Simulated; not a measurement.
# RbH (Fm-3m): heat capacity C_V against temperature, fitted and tested on a withheld row

The database entry behind the starting cell differs from later determinations by our own check (0.1 to 0.3 % short, probably kX units), so it need not match the best structure at ambient conditions.

System: RbH (Fm-3m), 1 Rb and 1 H in the cell. Cell as run: a = 4.093, b = 4.093, c = 4.093 Å, angles 60.0, 60.0, 60.0°, 2 atoms. From the study “Lattice dynamics of RbH (Fm-3m)”.

Method: DFT LDA, scalar-relativistic, plane waves, PAW; PAW set soft_1. Settings shared by all rows: cutoff 420 eV, 8×8×8 k-mesh, 4×4×4 q-mesh, fixed occupations, PAW set soft 1. Without the field, the optical modes at Γ form one degenerate level at 481 cm⁻¹. With the macroscopic field of the longitudinal modes the top of the zone-centre spectrum lies at 760 cm⁻¹, against 481 cm⁻¹ without it. These are harmonic frequencies at zero temperature: anharmonic shifts, linewidths and thermal expansion are left out.

Harmonic thermodynamic functions per atom, from the density of states. Interpolated from a 4×4×4 q mesh.

Results; the value marked ? is withheld:

| temperature (K) | heat capacity C_V (J/mol-atom/K) |
| --- | --- |
| 0 | 0.00 |
| 50 | 9.35 |
| 100 | 11.79 |
| 200 | 15.60 |
| 300 | 18.99 |
| 400 | 21.04 |
| 500 | 22.24 |
| 600 | ? |
| 700 | 23.46 |
| 800 | 23.79 |
| 900 | 24.02 |
| 1000 | 24.19 |

Q: Choose a law, fit it, and give the withheld heat capacity C_V (temperature = 600 K).

**Law.** At high temperature the harmonic heat capacity approaches 3R as C_V = 3R (1 − Θ²/20T²), a straight line in 1/T², with Θ the second-moment Debye temperature. Only rows above 0.85 × 3R are used. In symbols, C_V = c0 + c1 (10⁴/T²), with heat capacity C_V in J/mol-atom/K.

**Fit.** Least squares on 5 rows: the means are 0.0196758 for 10⁴/T² and 23.54 for the value; the sums about the means are Sxx = 5.7737e-4 and Sxy = -0.0373003. So c1 = Sxy/Sxx = -64.6044 and c0 = 23.54 − c1 × 0.0196758 = 24.8111.

| temperature (K) | 10⁴/T² | computed | fit | computed − fit |
| --- | --- | --- | --- | --- |
| 500 | 0.04 | 22.24 | 22.227 | 0.013 |
| 700 | 0.020408 | 23.46 | 23.493 | -0.033 |
| 800 | 0.015625 | 23.79 | 23.802 | -0.012 |
| 900 | 0.012346 | 24.02 | 24.013 | 0.007 |
| 1000 | 0.01 | 24.19 | 24.165 | 0.025 |

The intercept, 24.81, stands against 3R = 24.94 J/(mol K). From the slope, Θ = √(−20 × 10⁴ c1 / c0) = 722 K. The 1/T⁴ term that the line leaves out flattens the slope, so this Θ is somewhat low.

**Prediction.** At temperature = 600 K, 10⁴/T² = 0.027778, so the law predicts 23.017 J/mol-atom/K. The computed value is 22.98 J/mol-atom/K, 0.037 below the prediction (0.2 % of it). The row lies between fitted rows, so this is an interpolation. The miss is 1.8 times the rms residual of the fit, 0.020.

Measured cost: 41 s on 4 threads of Arm Neoverse V1, shared host (DFPT phonons, LDA, RbH, 2 atoms, k-mesh 8×8×8, cutoff 420 eV, q-mesh 4×4×4).

[Hosts, paths, dates, database ids (printed as entryN), source tags and the programs' standing remarks are cut or masked in the printed files.]
